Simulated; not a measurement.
# Y_Zn in ZnO (P6_3mc), charge −1

Aim: the structure, spin and electronic states of Y_Zn in ZnO (P6_3mc) with charge −1. The model is a cell of 72 host atoms with 1 Zn taken out and 1 Y put in.

Program: an electronic-structure code. Level of theory: plane-wave PAW DFT, r2SCAN; relaxation and single points of a defect supercell at fixed charge in a uniform background. Results are calculated unless marked as measured.

## (1) The starting structure

The cell holds 72 atoms: 35 Zn, 36 O and 1 Y. Cell: a = 9.705 Å, b = 9.705 Å, c = 10.424 Å, α = 90.0°, β = 90.0°, γ = 120.0°. It derives from ZnO (space group P6_3mc). Nearest the centre at fractional (0.444, 0.556, 0.500): Y38 at 0.00 Å, O11 at 1.97 Å, O43 at 1.97 Å, O35 at 1.97 Å, O40 at 1.98 Å, Zn9 at 3.21 Å, Zn41 at 3.21 Å, Zn13 at 3.21 Å. The cell carries charge −1.

Known beforehand: the electronic dielectric constant, (5.30, 5.30, 5.34), and the static one, (10.07, 10.07, 10.93), from a response run on this crystal (DFPT, PBEsol) at that run's own cell.

The cell's shortest repeat is 9.7 Å.

## (2) Geometry, r2SCAN

Random displacements of about 0.05 Å break the site symmetry at the start, so that the relaxation can reach a distorted minimum if there is one. Forces are taken at one point at (¼, ¼, ¼). The cell holds 1 electron more than the neutral one, with a uniform background that keeps it neutral on the whole.

The input, qm1.relax/input.yaml:

```yaml
crystal:
  lattice:
    - [9.70468648, 0.0, 0.0]
    - [-4.85234324, 8.40450503, 0.0]
    - [0.0, 0.0, 10.424417]
  atoms:
    - { symbol: Zn, position: [0.22222222, 0.11111111, 0.25020876] }
    - { symbol: Zn, position: [0.11111111, 0.22222222, 0.00020876] }
    - { symbol: O, position: [0.22222222, 0.11111111, 0.43994624] }
    - { symbol: O, position: [0.11111111, 0.22222222, 0.18994624] }
    - { symbol: Zn, position: [0.22222222, 0.11111111, 0.75020876] }
    - { symbol: Zn, position: [0.11111111, 0.22222222, 0.50020876] }
    - { symbol: O, position: [0.22222222, 0.11111111, 0.93994624] }
    - { symbol: O, position: [0.11111111, 0.22222222, 0.68994624] }
    - { symbol: Zn, position: [0.22222222, 0.44444444, 0.25020876] }
    - { symbol: Zn, position: [0.11111111, 0.55555556, 0.00020876] }
    - { symbol: O, position: [0.22222222, 0.44444444, 0.43994624] }
    - { symbol: O, position: [0.11111111, 0.55555556, 0.18994624] }
    - { symbol: Zn, position: [0.22222222, 0.44444444, 0.75020876] }
    - { symbol: Zn, position: [0.11111111, 0.55555556, 0.50020876] }
    - { symbol: O, position: [0.22222222, 0.44444444, 0.93994624] }
    - { symbol: O, position: [0.11111111, 0.55555556, 0.68994624] }
    - { symbol: Zn, position: [0.22222222, 0.77777778, 0.25020876] }
    - { symbol: Zn, position: [0.11111111, 0.88888889, 0.00020876] }
    - { symbol: O, position: [0.22222222, 0.77777778, 0.43994624] }
    - { symbol: O, position: [0.11111111, 0.88888889, 0.18994624] }
    - { symbol: Zn, position: [0.22222222, 0.77777778, 0.75020876] }
    - { symbol: Zn, position: [0.11111111, 0.88888889, 0.50020876] }
    - { symbol: O, position: [0.22222222, 0.77777778, 0.93994624] }
    - { symbol: O, position: [0.11111111, 0.88888889, 0.68994624] }
    - { symbol: Zn, position: [0.55555556, 0.11111111, 0.25020876] }
    - { symbol: Zn, position: [0.44444444, 0.22222222, 0.00020876] }
    - { symbol: O, position: [0.55555556, 0.11111111, 0.43994624] }
    - { symbol: O, position: [0.44444444, 0.22222222, 0.18994624] }
    - { symbol: Zn, position: [0.55555556, 0.11111111, 0.75020876] }
    - { symbol: Zn, position: [0.44444444, 0.22222222, 0.50020876] }
    - { symbol: O, position: [0.55555556, 0.11111111, 0.93994624] }
    - { symbol: O, position: [0.44444444, 0.22222222, 0.68994624] }
    - { symbol: Zn, position: [0.55555556, 0.44444444, 0.25020876] }
    - { symbol: Zn, position: [0.44444444, 0.55555556, 0.00020876] }
    - { symbol: O, position: [0.55555556, 0.44444444, 0.43994624] }
    - { symbol: O, position: [0.44444444, 0.55555556, 0.18994624] }
    - { symbol: Zn, position: [0.55555556, 0.44444444, 0.75020876] }
    - { symbol: "Y", position: [0.44444444, 0.55555556, 0.50020876] }
    - { symbol: O, position: [0.55555556, 0.44444444, 0.93994624] }
    - { symbol: O, position: [0.44444444, 0.55555556, 0.68994624] }
    - { symbol: Zn, position: [0.55555556, 0.77777778, 0.25020876] }
    - { symbol: Zn, position: [0.44444444, 0.88888889, 0.00020876] }
    - { symbol: O, position: [0.55555556, 0.77777778, 0.43994624] }
    - { symbol: O, position: [0.44444444, 0.88888889, 0.18994624] }
    - { symbol: Zn, position: [0.55555556, 0.77777778, 0.75020876] }
    - { symbol: Zn, position: [0.44444444, 0.88888889, 0.50020876] }
    - { symbol: O, position: [0.55555556, 0.77777778, 0.93994624] }
    - { symbol: O, position: [0.44444444, 0.88888889, 0.68994624] }
    - { symbol: Zn, position: [0.88888889, 0.11111111, 0.25020876] }
    - { symbol: Zn, position: [0.77777778, 0.22222222, 0.00020876] }
    - { symbol: O, position: [0.88888889, 0.11111111, 0.43994624] }
    - { symbol: O, position: [0.77777778, 0.22222222, 0.18994624] }
    - { symbol: Zn, position: [0.88888889, 0.11111111, 0.75020876] }
    - { symbol: Zn, position: [0.77777778, 0.22222222, 0.50020876] }
    - { symbol: O, position: [0.88888889, 0.11111111, 0.93994624] }
    - { symbol: O, position: [0.77777778, 0.22222222, 0.68994624] }
    - { symbol: Zn, position: [0.88888889, 0.44444444, 0.25020876] }
    - { symbol: Zn, position: [0.77777778, 0.55555556, 0.00020876] }
    - { symbol: O, position: [0.88888889, 0.44444444, 0.43994624] }
    - { symbol: O, position: [0.77777778, 0.55555556, 0.18994624] }
    - { symbol: Zn, position: [0.88888889, 0.44444444, 0.75020876] }
    - { symbol: Zn, position: [0.77777778, 0.55555556, 0.50020876] }
    - { symbol: O, position: [0.88888889, 0.44444444, 0.93994624] }
    - { symbol: O, position: [0.77777778, 0.55555556, 0.68994624] }
    - { symbol: Zn, position: [0.88888889, 0.77777778, 0.25020876] }
    - { symbol: Zn, position: [0.77777778, 0.88888889, 0.00020876] }
    - { symbol: O, position: [0.88888889, 0.77777778, 0.43994624] }
    - { symbol: O, position: [0.77777778, 0.88888889, 0.18994624] }
    - { symbol: Zn, position: [0.88888889, 0.77777778, 0.75020876] }
    - { symbol: Zn, position: [0.77777778, 0.88888889, 0.50020876] }
    - { symbol: O, position: [0.88888889, 0.77777778, 0.93994624] }
    - { symbol: O, position: [0.77777778, 0.88888889, 0.68994624] }
  host:
    repeats: [3, 3, 2]
    atoms:
      - { symbol: Zn, position: [0.66666667, 0.33333333, 0.50041752] }
      - { symbol: Zn, position: [0.33333333, 0.66666667, 0.00041752] }
      - { symbol: O, position: [0.66666667, 0.33333333, 0.87989248] }
      - { symbol: O, position: [0.33333333, 0.66666667, 0.37989248] }
total_charge: -1
basis:
  ecutwfc: 500
  xc_grid: 2
hamiltonian:
  xc: r2scan
  pseudopotentials: { kind: paw, paw: { folder: soft_1 } }
kpoints:
  mp_grid: { grid: [1, 1, 1], shift: [0.25, 0.25, 0.25] }
scf:
  occupations: { method: fixed }
  max_iter: 60
output:
  forces: true
  charged_corrections:
    epsilon: [5.3, 5.3, 5.34]
    static_epsilon: [10.07, 10.07, 10.93]
    defect_position: [0.444444, 0.555556, 0.500209]
relax:
  f_tol: 0.02
  max_steps: 80
  random_displacement: { amplitude: 0.05, seed: 9779 }
checkpoint:
  write: "../qm1.relax.run"
  compress: false
  write_wavefunctions: true
  write_every: 100000
```

Run with:

```sh
> dft run input.yaml --threads 4 --pin off --max-ram 15073MiB --backend cpu --events-out ev --progress --plain --runs-dir out
```

Numbers of over 12 decimals in the logs are rounded to 6 here.

The log of the run:

```text
[... repeated set-up lines and file paths are left out, and long positions are rounded to six places ...]
Engine: dft, aarch64-unknown-linux-gnu
Pseudopotentials: kind: paw
Pseudopotential: Zn, paw, valence charge 12, recommended cutoff 500 eV (meta_gga), soft_1/Zn.paw
Pseudopotential: O, paw, valence charge 6, recommended cutoff 500 eV (meta_gga), soft_1/O.paw
Pseudopotential: Y, paw, valence charge 11, recommended cutoff 500 eV (meta_gga), soft_1/Y.paw
Functional definition: r2SCAN
  parameter k0 = 0.174
  parameter k1 = 0.065
  parameter a1 = 4.9479
  exchange = r2scan_x(k0 = k0, k1 = k1, a1 = a1)
  correlation = r2scan_c
Crystal: 72 atoms, lattice volume = 850.248 Å³
Basis set: ecut = 500 eV, 21561 PW (Γ), exchange–correlation on 144×144×160 points (8 copies of the dense FFT grid, shifted against one another)
Bands: 396, of which v1, the nominal top of the filled ones, is band 324 counted from 1 (323 counted from 0)
Symmetry: 1 space group operations
k-points: 1
Non-local potential: Zn, projectors of the file, l = 0: 2, l = 1: 2, l = 2: 3, l = 3: 1
Non-local potential: O, projectors of the file, l = 0: 2, l = 1: 2, l = 2: 1
Non-local potential: Y, projectors of the file, l = 0: 3, l = 1: 2, l = 2: 2, l = 3: 1
PAW form: soft (Blöchl's): semilocal exchange-correlation on the pseudo side does not see the compensation charge
PAW frozen core: Zn, regenerated for the run's functional (the file was generated under x = pbe(κ = 0.804, μ = 0.219515), c = pbe(β = 0.066725))
PAW frozen core: O, regenerated for the run's functional (the file was generated under x = pbe(κ = 0.804, μ = 0.219515), c = pbe(β = 0.066725))
PAW frozen core: Y, regenerated for the run's functional (the file was generated under x = pbe(κ = 0.804, μ = 0.219515), c = pbe(β = 0.066725))
PAW one-centre angular grid: Zn, 590 points (default); XC on 160 Gauss nodes
PAW one-centre angular grid: O, 302 points (default); XC on 160 Gauss nodes
PAW one-centre angular grid: Y, 590 points (default); XC on 160 Gauss nodes
Initial density: superposition of atomic densities (chi_scale 0.1, normalization cell, long waves kept (reshape's long-wave potential 0.11 eV rms))
Initial wavefunctions: pseudopotential atomic-orbital guess
Functional: x = r2scan, c = r2scan; τ floored in thin density (d = 2e-4 eV/Å³)
SCF iter   1: F=—  HF=-140757.663584 eV  |F-HF|=—  |Δ(HF+E_count)|=         —  Δρ=1.15e-1  dr2=6.17e1  dr2_τ=1.95e0  ethr=3.10e-3  ⟨swp⟩=4.0  Hψ=1431  notcnv=0  defer=70
preconditioner: auto → Resta (q_TF=auto, 2.608 Å⁻¹)  ε∞=5.9  [insulator: Δε(μ)=0.828 eV  Ē_g=14.671 eV  n_scr=242 (ndim 8)  ℏωp=32.4 eV  f_vac=0.000  ε∞_Penn≈5.9]
SCF iter   2: F=—  HF=-140743.621319 eV  |F-HF|=—  |Δ(HF+E_count)|=    1.40e1  Δρ=2.94e-2  dr2=7.07e0  dr2_τ=3.11e-1  ethr=3.10e-3  ⟨swp⟩=3.0  Hψ=723  notcnv=0  defer=70
SCF iter   3: F=—  HF=-140742.905788 eV  |F-HF|=—  |Δ(HF+E_count)|=   7.16e-1  Δρ=2.08e-2  dr2=3.09e0  dr2_τ=7.31e-2  ethr=1.09e-3  ⟨swp⟩=2.0  Hψ=713  notcnv=0  defer=70
SCF iter   4: F=—  HF=-140742.793727 eV  |F-HF|=—  |Δ(HF+E_count)|=   1.12e-1  Δρ=7.73e-3  dr2=2.56e-1  dr2_τ=1.10e-2  ethr=4.76e-4  ⟨swp⟩=2.0  Hψ=655  notcnv=0  defer=70
SCF iter   5: F=—  HF=-140742.949581 eV  |F-HF|=—  |Δ(HF+E_count)|=   1.56e-1  Δρ=3.86e-3  dr2=1.08e-1  dr2_τ=9.81e-3  ethr=3.94e-5  ⟨swp⟩=3.0  Hψ=719  notcnv=0  defer=70
SCF iter   6: F=—  HF=-140742.919460 eV  |F-HF|=—  |Δ(HF+E_count)|=   3.01e-2  Δρ=1.18e-3  dr2=5.96e-3  dr2_τ=1.49e-4  ethr=1.67e-5  ⟨swp⟩=2.0  Hψ=650  notcnv=0  defer=70
SCF iter   7: F=—  HF=-140742.924330 eV  |F-HF|=—  |Δ(HF+E_count)|=   4.87e-3  Δρ=4.41e-4  dr2=1.07e-3  dr2_τ=8.77e-5  ethr=9.20e-7  ⟨swp⟩=2.0  Hψ=654  notcnv=0  defer=70
SCF iter   8: F=—  HF=-140742.924340 eV  |F-HF|=—  |Δ(HF+E_count)|=   1.04e-5  Δρ=2.28e-4  dr2=2.69e-4  dr2_τ=1.47e-5  ethr=1.66e-7  ⟨swp⟩=2.0  Hψ=652  notcnv=0  defer=70
SCF iter   9: F=—  HF=-140742.924280 eV  |F-HF|=—  |Δ(HF+E_count)|=   6.03e-5  Δρ=9.57e-5  dr2=6.66e-5  dr2_τ=3.88e-6  ethr=4.16e-8  ⟨swp⟩=2.0  Hψ=613  notcnv=0  defer=70
SCF iter  10: F=-140742.924269 eV  HF=-140742.924273 eV  |F-HF|=4.66e-6  |Δ(HF+E_count)|=   6.85e-6  Δρ=3.69e-5  dr2=7.68e-6  dr2_τ=8.28e-7  ethr=1.54e-9  ⟨swp⟩=3.0  Hψ=1579  notcnv=0
SCF 1 converged in 10 iterations: F = -140742.924269 eV  dr2 = 7.68e-6
  greatest PAW one-centre occupation: 0.997 electrons in one spin orbital (limit 2), on the Y atom at site 37 (counted from 0), in its partial waves of l = 0
relax step   1: F+E_penalty+E_count = -140742.92426853 eV  Δ(F+E_penalty+E_count) = +0.000e0 eV  max|allowed force component| = 4.026e0 eV/Å  Δτ_max = 0.0000 Å  (10 SCF iters, dr2 threshold 1.00e-5 eV, accepted)
[... the SCF cycles and remarks between the steps are left out from here to the last step ...]
relax step   2: F+E_penalty+E_count = -140744.67735075 eV  Δ(F+E_penalty+E_count) = -1.753e0 eV  max|allowed force component| = 7.256e-1 eV/Å  Δτ_max = 0.1312 Å  (7 SCF iters, dr2 threshold 1.00e-4 eV, accepted)
relax step   3: F+E_penalty+E_count = -140745.24868103 eV  Δ(F+E_penalty+E_count) = -5.713e-1 eV  max|allowed force component| = 1.601e-1 eV/Å  Δτ_max = 0.0946 Å  (7 SCF iters, dr2 threshold 3.29e-5 eV, accepted)
relax step   4: F+E_penalty+E_count = -140745.25305721 eV  Δ(F+E_penalty+E_count) = -4.376e-3 eV  max|allowed force component| = 3.389e-2 eV/Å  Δτ_max = 0.0221 Å  (6 SCF iters, dr2 threshold 1.60e-6 eV, accepted)
relax step   5: F+E_penalty+E_count = -140745.25521618 eV  Δ(F+E_penalty+E_count) = -2.159e-3 eV  max|allowed force component| = 3.069e-2 eV/Å  Δτ_max = 0.0191 Å  (7 SCF iters, accepted)
relax step   6: F+E_penalty+E_count = -140745.25547631 eV  Δ(F+E_penalty+E_count) = -2.601e-4 eV  max|allowed force component| = 2.816e-2 eV/Å  Δτ_max = 0.0131 Å  (7 SCF iters, accepted)
relax step   7: F+E_penalty+E_count = -140745.25553275 eV  Δ(F+E_penalty+E_count) = -5.644e-5 eV  max|allowed force component| = 1.308e-2 eV/Å  Δτ_max = 0.0039 Å  (5 SCF iters, dr2 threshold 6.50e-7 eV, accepted)
iter 1 solved again at ethr=3.96e-11 eV; its pass at ethr=3.10e-3 eV (dr2=2.57e-7 eV) is discarded
SCF iter   1: F=—  HF=-140745.255533 eV  |F-HF|=—  |Δ(HF+E_count)|=         —  Δρ=6.12e-6  dr2=2.57e-7  dr2_τ=9.86e-9  ethr=3.96e-11  ⟨swp⟩=1.0  Hψ=1001  notcnv=0  defer=67
SCF iter   2: F=—  HF=-140745.255533 eV  |F-HF|=—  |Δ(HF+E_count)|=   4.67e-8  Δρ=3.75e-6  dr2=1.13e-7  dr2_τ=4.19e-9  ethr=3.96e-11  ⟨swp⟩=2.0  Hψ=508  notcnv=0  defer=67
SCF iter   3: F=-140745.255533 eV  HF=-140745.255533 eV  |F-HF|=2.94e-8  |Δ(HF+E_count)|=   5.70e-8  Δρ=2.24e-6  dr2=3.18e-8  dr2_τ=9.39e-10  ethr=1.54e-11  ⟨swp⟩=4.0  Hψ=1154  notcnv=0
SCF 8 converged in 3 iterations: F = -140745.255533 eV  dr2 = 3.18e-8
relax step   8: F+E_penalty+E_count = -140745.25553279 eV  Δ(F+E_penalty+E_count) = -4.235e-8 eV  max|allowed force component| = 1.304e-2 eV/Å  Δτ_max = 0.0000 Å  (3 SCF iters, accepted)
NSCF: frozen V_eff on 1 k-points
the band table was solved once a step of the walk had ended and its energy, with any forces and stress, was formed, with the checks that follow a solve (1564 applications of the Hamiltonian). They found nothing against the state; [...]
iter 1 solved again at ethr=4.89e-12 eV; its pass at ethr=3.10e-3 eV (dr2=3.17e-8 eV) is discarded
SCF iter   1: F=—  HF=-140745.255533 eV  |F-HF|=—  |Δ(HF+E_count)|=         —  Δρ=2.24e-6  dr2=3.17e-8  dr2_τ=9.41e-10  ethr=4.89e-12  ⟨swp⟩=3.0  Hψ=1427  notcnv=0
SCF iter   2: F=-140745.255533 eV  HF=-140745.255533 eV  |F-HF|=5.53e-10  |Δ(HF+E_count)|=   6.37e-9  Δρ=1.04e-6  dr2=9.89e-9  dr2_τ=3.43e-10  ethr=4.89e-12  ⟨swp⟩=3.0  Hψ=1008  notcnv=0
SCF 9 converged in 2 iterations: F = -140745.255533 eV  dr2 = 9.89e-9
NSCF: frozen V_eff on 1 k-points
the band table was solved once a step of the walk had ended and its energy, with any forces and stress, was formed, with the checks that follow a solve (1120 applications of the Hamiltonian). They found nothing against the state; [...]
SCF converged after 2 iterations
Free energy (F): -140745.255533 eV
Harris-Foulkes:  -140745.255533 eV  (|F-HF|=5.53e-10)
Internal energy: -140745.255533 eV  (E = F + TS)
E sigma→0 (E₀):  -140745.255533 eV
Fermi energy:    9.742182 eV
--- Per-component energies (eV) ---
  E_band       = 838.030423
  E_kinetic    = 11547.772025
  E_local      = -78719.382778  (includes V_loc(G=0)·N_el)
  E_nonlocal   = 31007.551501
  E_hartree    = 29709.424441
  E_xc         = -5169.124159
  E_vxc        = -5693.814637  (∫ρ·V_xc dr)
  E_paw        = -75918.251847  (= ΣΔE_a)
  E_vpaw       = -17057.671535  (= ΣTr[D̂ρ^β])
  E_aug_tail   = 0.011586  (compensation charges beyond the density's cutoff)
  E_vtau       = 334.717351  (kinetic-family band-sum trace: ∫τ·v_τ [+ j·A + Jᵃ·Aᵃ] dr)
  E_ewald      = -53195.560878
  E_core_change = -7.695423  (= ΣΔE_core)
  E_smearing   = -0.000000  (= −TS)
  E_closure    = 0.000000  (closes the sum)
  E_deformation_potential = -14.477872  (in the stress; not in F)
  Σ components = -140745.255533   (vs F -140745.255533, Δ=0.00e0)
--- Forces (eV/Å), atoms counted from 1 ---
  atom   1  Zn     0.00116528     0.00326892     0.00337712
  atom   2  Zn     0.00103639     0.00009270     0.00396671
  [... 6 atoms left out ...]
  atom   9  Zn     0.00512206     0.00247644     0.00353174
  [... 1 atom left out ...]
  atom  11  O     -0.00090924    -0.00038385     0.00322182
  [... 1 atom left out ...]
  atom  13  Zn    -0.00229341    -0.00249488     0.00064434
  [... 19 atoms left out ...]
  atom  33  Zn    -0.00426369     0.00595567     0.00470592
  [... 1 atom left out ...]
  atom  35  O     -0.00008720    -0.00081781     0.00397712
  [... 2 atoms left out ...]
  atom  38  Y      0.00213041    -0.00434067    -0.01283047
  [... 1 atom left out ...]
  atom  40  O      0.00067222     0.00290533     0.00575246
  atom  41  Zn    -0.00144510    -0.00499979     0.00312705
  [... 1 atom left out ...]
  atom  43  O     -0.00324416     0.00706142     0.00901295
  [... 1 atom left out ...]
  atom  45  Zn    -0.00018440    -0.00039646    -0.00029639
  [... 27 atoms left out ...]
  max |Σ_I F_I| component: 1.47e-2 eV/Å
--- Charged-cell corrections in eV (Makov–Payne, q = -1.000 e, ε = [10.070, 10.070, 10.930]) ---
  F (periodic)     = -140745.255533  (uncorrected; the corrections below are reported, never added to it)
  E_corr1          = +0.209311  (monopole, q²α_M/2ε̄L, of the cell on which ε is isotropic)
  F Makov-Payne    = -140745.046222  (F + E_corr1; no measured alignment; for a localised charge, not one spread in a band: unchecked)
  no potential alignment in this run, which stands beside a crystal: run the host's input off dft write-host-input, and read the two finished runs by dft place-levels (neither reads a slab, a wire or a sheet, whose cell leaves a vacuum)
--- Band table (eV) ---
  k-point 0: bands = ["-34.7554", "-14.8948", "-14.8876", "-14.7634", [... 388 left out ...] "17.6324", "17.7246", "17.8000", "17.9706"]
--- Relaxed structure (8 steps of the walk, 8 accepted, 0 SCFs on fresh bases) ---
  F+E_penalty+E_count = -140745.25553279 eV   max|allowed force component| = 1.304e-2 eV/Å
  atoms:
    - { symbol: Zn, position: [0.221156, 0.110584, 0.249310] }
    - { symbol: Zn, position: [0.109555, 0.219327, -0.001795] }
    [... 6 atoms left out ...]
    - { symbol: Zn, position: [0.211526, 0.439836, 0.241762] }
    [... 1 atom left out ...]
    - { symbol: O, position: [0.201704, 0.434418, 0.433699] }
    [... 1 atom left out ...]
    - { symbol: Zn, position: [0.217633, 0.443029, 0.758029] }
    [... 19 atoms left out ...]
    - { symbol: Zn, position: [0.559785, 0.440068, 0.241939] }
    [... 1 atom left out ...]
    - { symbol: O, position: [0.565237, 0.435091, 0.434264] }
    [... 2 atoms left out ...]
    - { symbol: Y, position: [0.443323, 0.555224, 0.491883] }
    [... 1 atom left out ...]
    - { symbol: O, position: [0.443548, 0.555768, 0.698134] }
    - { symbol: Zn, position: [0.559648, 0.787660, 0.241624] }
    [... 1 atom left out ...]
    - { symbol: O, position: [0.565103, 0.797023, 0.433682] }
    [... 1 atom left out ...]
    - { symbol: Zn, position: [0.556479, 0.781780, 0.758000] }
    [... 27 atoms left out ...]
```

Elapsed: 5.2 min, on 4 threads of Arm Neoverse V1, shared host; peak memory 2.9 GiB.

The steps of the relaxation:

```tsv
step	energy less that of the first step (eV)	largest force component (eV/Å)
1	0.0000	4.0260
2	-1.7531	0.7256
3	-2.3244	0.1601
4	-2.3288	0.0339
5	-2.3309	0.0307
6	-2.3312	0.0282
7	-2.3313	0.0131
8	-2.3313	0.0130
```

The atoms that moved most (Å, from the sites as typed, ahead of the random displacement, the mean shift of all atoms taken out):

```tsv
atom	dx	dy	dz	length
O11	-0.144	-0.086	-0.058	0.177
O35	0.146	-0.080	-0.052	0.174
O43	0.006	0.160	-0.058	0.170
O36	-0.004	0.000	0.163	0.163
Zn9	-0.075	-0.040	-0.080	0.117
Zn41	-0.002	0.081	-0.082	0.115
Zn33	0.069	-0.039	-0.079	0.111
Zn34	0.003	-0.003	0.099	0.099
```

The largest force component ends at 0.0130 eV/Å, within the tolerance of 0.02 eV/Å. The energy fell by 2.33 eV, counted from the randomly displaced start.

Neighbours of Y38 at the end:

```tsv
atom	distance (Å)
O11	2.119
O43	2.121
O35	2.121
O40	2.150
O36	2.993
Zn33	3.252
Zn9	3.255
Zn41	3.259
Zn14	3.302
Zn46	3.303
Zn6	3.306
Zn30	3.308
Zn62	3.315
Zn70	3.316
```

(Continued in part 2 of 2.)

[Logs are printed without paths, hosts, clocks, repeated set-up lines and the standing remarks that a program may print on its own settings, such as how far it seeks lower states.]

[Hosts, paths, dates, database ids (printed as entryN), source tags and the programs' standing remarks are cut or masked in the printed files.]

[A defect's name tells the site on which it was built; relaxed atoms can leave that site.]

[For some hosts the program warned that the k-mesh of the response run may be too coarse for force constants and the static dielectric constant; such warnings are not shown here.]
